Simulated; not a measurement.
# The self-interstitial H_i (6-fold void) in MgH2 (Pbcn) at charge 0, part 2 of 2

Aim: the structure, spin and electronic states of H_i (6-fold void) in MgH2 (Pbcn) with charge 0. The model is a cell of 24 host atoms with 1 H put in.

Plane-wave PAW DFT, PBEsol; relaxation and single points of a defect supercell.

So far: Set-up; Relaxation, PBEsol.

## Step 3: Single point

Level of this step: plane-wave PAW DFT, PBEsol; single point of a neutral defect supercell on the structure relaxed with PBEsol; PAW set soft_1.

This run also reports how far each state near the gap is spread, and the spin density at the nuclei.

The input, q0_M1.point/input.yaml:

```yaml
crystal:
  checkpoint: "../q0_M1.relax.run"
  host: checkpoint
basis:
  ecutwfc: 420
  xc_grid: 2
hamiltonian:
  xc: pbesol
  pseudopotentials: { kind: paw, paw: { folder: soft_1 }, xc_functional: pbe }
kpoints:
  mp_grid: { grid: [2, 2, 2], shift: [0.5, 0.5, 0.5] }
magnetization:
  spin_polarized: true
  initial_magnetization: 1
  spin_locking: { lock_magnetization: hard }
scf:
  occupations: { method: fixed }
  max_iter: 100
output:
  forces: true
  eigenvalues: true
  charged_corrections:
    epsilon: [4.22, 4.33, 4.33]
    static_epsilon: [11.82, 11.39, 11.84]
    defect_position: [0.81216, 0.93784, 0.06216]
  eigenstates: { localisation: true }
  populations: true
  efg: {}
checkpoint:
  read: "../q0_M1.relax.run"
  write: "../q0_M1.point.run"
  compress: false
  write_wavefunctions: false
  write_every: 100000
```

Run with:

```sh
$ dft run input.yaml --threads 4 --pin off --max-ram 15073MiB --backend cpu --events-out ev --progress --plain --runs-dir out
```

Numbers of over 12 decimals in the logs are rounded to 6 here.

The log of the run:

```text
[...]
crystal.checkpoint: the structure is that of <dir>, a `relax` run, at its step 5: its result, under pbesol at a charge of 0 e; 25 atoms read, 0 with a starting moment; crystal.structure_sha256 for this input is
[...]
Crystal: 25 atoms, lattice volume = 236.293 Å³
Basis set: ecut = 420 eV, 4601 PW (Γ), exchange–correlation on 100×90×96 points (8 copies of the dense FFT grid, shifted against one another)
Bands: 74, of which v1, the nominal top of the filled ones, is band 49 counted from 1 (48 counted from 0)
Symmetry: 1 space group operations
[...]
k-points: 4 of 8 (time reversal used)
[...]
Starting moments: Σ|m| = 1 μB on 25 of 25 sites; this step starts from the density that it was given
[...]
SCF iter   1: F=—  HF=-15564.668990 eV  |F-HF|=—  |Δ(HF+E_count)|=         —  Δρ=1.29e-7 (↑1.29e-7 ↓1.17e-7)  dr2=1.30e-10  dr2_m=7.17e-12  M=1.000 μB ∫|m|=1.039 μB  β_m=0.30  ethr=1.00e-12  ⟨swp⟩=3.5  Hψ=1438  notcnv=0
[...]
SCF iter   2: F=-15564.668990 eV  HF=-15564.668990 eV  |F-HF|=2.73e-11  |Δ(HF+E_count)|=  3.46e-11  Δρ=9.64e-8 (↑9.64e-8 ↓8.91e-8)  dr2=7.82e-11  dr2_m=3.62e-12  M=1.000 μB ∫|m|=1.039 μB  ethr=1.00e-12  ⟨swp⟩=1.0  Hψ=624  notcnv=0
SCF 1 converged in 2 iterations: F = -15564.668990 eV  dr2 = 7.82e-11
[...]
SCF converged after 2 iterations
Magnetization: 1.0000 μB (49.0000 up, 48.0000 down)
Absolute magnetization: 1.0384 μB (∫|ρ↑−ρ↓|, with the PAW one-centre terms)
[...]
Per-site moments (μB) at R_I (Å): [(0.000733357, 0.786371), (0.000689487, 0.786521), (0.00188498, 0.783527), [... 22 left out ...]
Free energy (F): -15564.668990 eV
[...]
Internal energy: -15564.668990 eV  (E = F + TS)
E sigma→0 (E₀):  -15564.668990 eV
Fermi energy:    3.764349 (↑ 3.764349, ↓ 2.110633) eV
[...]
--- Forces (eV/Å), atoms counted from 1 ---
  atom   1  Mg     0.00361045     0.00535818     0.00060523
  atom   2  Mg    -0.00207503     0.00758947    -0.00145352
  [... 4 atoms left out ...]
  atom   7  Mg    -0.00106787    -0.00440331    -0.00018911
  [... 2 atoms left out ...]
  atom  10  H     -0.00439449    -0.00310529     0.00078270
  atom  11  H      0.00037783    -0.00484476     0.00088398
  [... 2 atoms left out ...]
  atom  14  H      0.00012187    -0.00239180    -0.00107653
  [... 1 atom left out ...]
  atom  16  H      0.00222103    -0.00245131     0.00310024
  atom  17  H     -0.00450737    -0.00290099     0.00113848
  [... 6 atoms left out ...]
  atom  24  H      0.00393061    -0.00344016    -0.00403632
  atom  25  H      0.00082483     0.00506569     0.00048836
  max |Σ_I F_I| component: 1.07e-5 eV/Å
--- PAW observables at the nuclei: V_zz in 10²¹ V/m², potentials from the cell's mean, atoms counted from 1 ---
  atom   1  Mg V_zz =    -0.286940   η = 0.4614   by run symmetry: allowed
            electrostatic potential = -1097.283263 V   contact ρ = 7792.379198 e/Å³   contact ρ_s (e/Å³): all electrons -0.021261, valence -0.020859
  atom   2  Mg V_zz =    -0.269570   η = 0.4770   by run symmetry: allowed
[...]
atom   7  Mg V_zz =    -0.349277   η = 0.7843   by run symmetry: allowed
[...]
atom  10  H  V_zz =    -0.536394   η = 0.7196   by run symmetry: allowed
[...]
atom  11  H  V_zz =    -0.491654   η = 0.6825   by run symmetry: allowed
[...]
atom  14  H  V_zz =    -0.488504   η = 0.6746   by run symmetry: allowed
[...]
atom  16  H  V_zz =    -0.537022   η = 0.7155   by run symmetry: allowed
[...]
atom  17  H  V_zz =    -0.529276   η = 0.6792   by run symmetry: allowed
[...]
atom  24  H  V_zz =    -0.529681   η = 0.6847   by run symmetry: allowed
[...]
atom  25  H  V_zz =    -0.172513   η = 0.6856   by run symmetry: allowed
[...]
--- Band table (eV; the first three rows and the last of 8) ---
[...]
[... further k-points left out ...]
--- Löwdin populations: 25 sites ---
  site symbol       q [e]    m [muB]
     0     Mg      8.5643    -0.0011
     1     Mg      8.5646    -0.0010
  [... 4 atoms left out ...]
     6     Mg      8.5566    -0.0006
  [... 2 atoms left out ...]
     9      H      1.6426     0.0350
    10      H      1.6466     0.0280
  [... 2 atoms left out ...]
    13      H      1.6472     0.0275
  [... 1 atom left out ...]
    15      H      1.6429     0.0338
    16      H      1.6170     0.0590
  [... 6 atoms left out ...]
    23      H      1.6174     0.0593
    24      H      1.2610     0.5923
  spilling = 0.007525 (of n_electrons = 97.000000)
```

The job ended after 3.8 s (4 threads of Arm Neoverse V2, shared host; peak memory 0.64 GiB).

From eigenstates.tsv, first k-point; energies on the run's zero. The participation number counts the atoms that a state is spread over, of 25; bands count from 0.

```csv
spin,band,energy (eV),occupation,participation,largest share on,share
down,42,0.538,1.00,16.9,H10,0.11
down,43,0.819,1.00,18.9,H22,0.08
down,44,1.165,1.00,18.8,H21,0.08
down,45,1.621,1.00,17.5,H18,0.10
down,46,1.842,1.00,17.8,H20,0.09
down,47,2.078,1.00,18.3,H13,0.09
down,48,4.785,0.00,6.7,H25,0.35
down,49,6.561,0.00,23.1,Mg1,0.05
down,50,7.063,0.00,23.0,H22,0.06
down,51,7.529,0.00,20.5,H12,0.08
down,52,7.990,0.00,23.7,H17,0.06
up,43,0.745,1.00,18.4,H15,0.09
up,44,1.080,1.00,17.6,H21,0.09
up,45,1.525,1.00,16.2,H18,0.11
up,46,1.752,1.00,18.1,H20,0.09
up,47,1.999,1.00,17.8,H13,0.10
up,48,3.764,1.00,7.7,H25,0.31
up,49,6.507,0.00,23.2,Mg1,0.05
up,50,6.962,0.00,23.1,Mg8,0.06
up,51,7.479,0.00,20.5,H12,0.08
up,52,7.913,0.00,23.0,H17,0.07
up,53,8.137,0.00,21.5,H11,0.07
```

Under PBEsol at the first k-point of a 2×2×2 shifted mesh, the highest filled state is spin up, spread over 8 of 25 atoms, and the lowest empty one, 1.02 eV above it, is spin down, spread over 7 of 25 atoms.

Valence electrons by atom (Löwdin), nearest atoms first, with the excess over far atoms of the same element, which can also hold differences between inequivalent host sites (the log counts sites from 0):

```csv
atom,distance from the centre (Å),electrons,excess
H25,0.19,1.261,-0.403
H17,1.98,1.617,-0.047
H24,1.98,1.617,-0.047
H16,2.06,1.643,-0.021
H11,2.07,1.647,-0.018
H10,2.07,1.643,-0.022
H14,2.07,1.647,-0.017
Mg2,2.23,8.565,-0.011
```

The largest moments in the atoms' spheres: H25 0.39, H17 0.05, H24 0.05, H10 0.03, H16 0.03, H11 0.02 μB.

Isotropic hyperfine couplings from the contact spin densities (Fermi contact term with core polarisation, no dipolar part), the largest:

```csv
atom,isotope,distance from the centre (Å),contact spin density (e/Å³),A (MHz)
H25,1H,0.19,1.42,937.9
H24,1H,1.98,0.151,100.0
H17,1H,1.98,0.151,99.9
H10,1H,2.07,0.0940,62.2
H16,1H,2.06,0.0915,60.6
H11,1H,2.07,0.0785,52.0
H14,1H,2.07,0.0772,51.1
H9,1H,3.50,0.0312,20.7
H15,1H,3.51,0.0281,18.6
H18,1H,3.58,0.0234,15.5
```

## Step 4: A series in cutoff

q0_M1.s0/input.yaml, as its differences from q0_M1.point/input.yaml of step 3:

```diff
@@ -4,3 +4,3 @@
 basis:
-  ecutwfc: 420
+  ecutwfc: 300
   xc_grid: 2
@@ -25,8 +25,4 @@
     defect_position: [0.81216, 0.93784, 0.06216]
-  eigenstates: { localisation: true }
-  populations: true
-  efg: {}
 checkpoint:
-  read: "../q0_M1.relax.run"
-  write: "../q0_M1.point.run"
+  write: "../q0_M1.s0.run"
   compress: false
```

Single points on the same structure, on Arm Neoverse V2, shared host:

```csv
setting,threads,energy less the last (eV),largest force (eV/Å),SCF cycles,time,peak memory (GiB)
300,4,0.5448,0.012,8,2.9 s,0.48
380,4,0.0557,0.009,7,3.8 s,0.57
460,4,0.0087,0.010,8,5 s,0.71
600,4,0.0021,0.010,8,8 s,0.92
700,4,0.0010,0.010,7,8.8 s,1.1
800,4,0.0000,0.010,8,12 s,1.3
```

## Step 5: What came out

```yaml
charge: 0
total_moment: 1.00 μB, locked in the input
energy_gained_in_the_first_finished_relaxation_of_this_state_as_set_up: 0.10 eV, from the start as set up
largest_displacement_from_the_places_given_at_the_start: 0.19 Å
neighbours_of_h25: H 1.86, H 1.87, H 2.06, H 2.07, H 2.21, H 2.21, Mg 2.26, Mg 2.26, Mg 2.27 Å
highest_filled_state_at_the_first_k_point: spin up, spread over 8 of 25 atoms
lowest_empty_state_at_the_first_k_point: 1.02 eV above it, spin down, spread over 7 of 25 atoms
largest_moment_in_an_atom_s_sphere: 0.39 μB on H25
largest_contact_hyperfine_coupling: 938 MHz (1H, H25)
```

At charge 0 the cell relaxes by 0.10 eV from its start (a figure that depends in part on that start) in its first finished relaxation; after the last one (PBEsol) atoms stand up to 0.19 Å from the places given at the start; at the first k-point the highest filled state is spread over 8 of 25 atoms and the lowest empty one lies 1.02 eV above it. The energy fell by 0.098 eV from the randomly displaced start; against the sites as typed, H25 ends farthest off, by 0.19 Å, once the mean shift is taken out. Keep in mind: the images are only 6.6 Å apart; PBEsol makes the gap too small and tends to spread out bound carriers.

[Logs are printed without paths, hosts, clocks, repeated set-up lines and the standing remarks that a program may print on its own settings, such as how far it seeks lower states.]

[Hosts, paths, dates, database ids (printed as entryN), source tags and the programs' standing remarks are cut or masked in the printed files.]

[A defect's name tells the site on which it was built; relaxed atoms can leave that site.]

[For some hosts the program warned that the k-mesh of the response run may be too coarse for force constants and the static dielectric constant; such warnings are not shown here.]
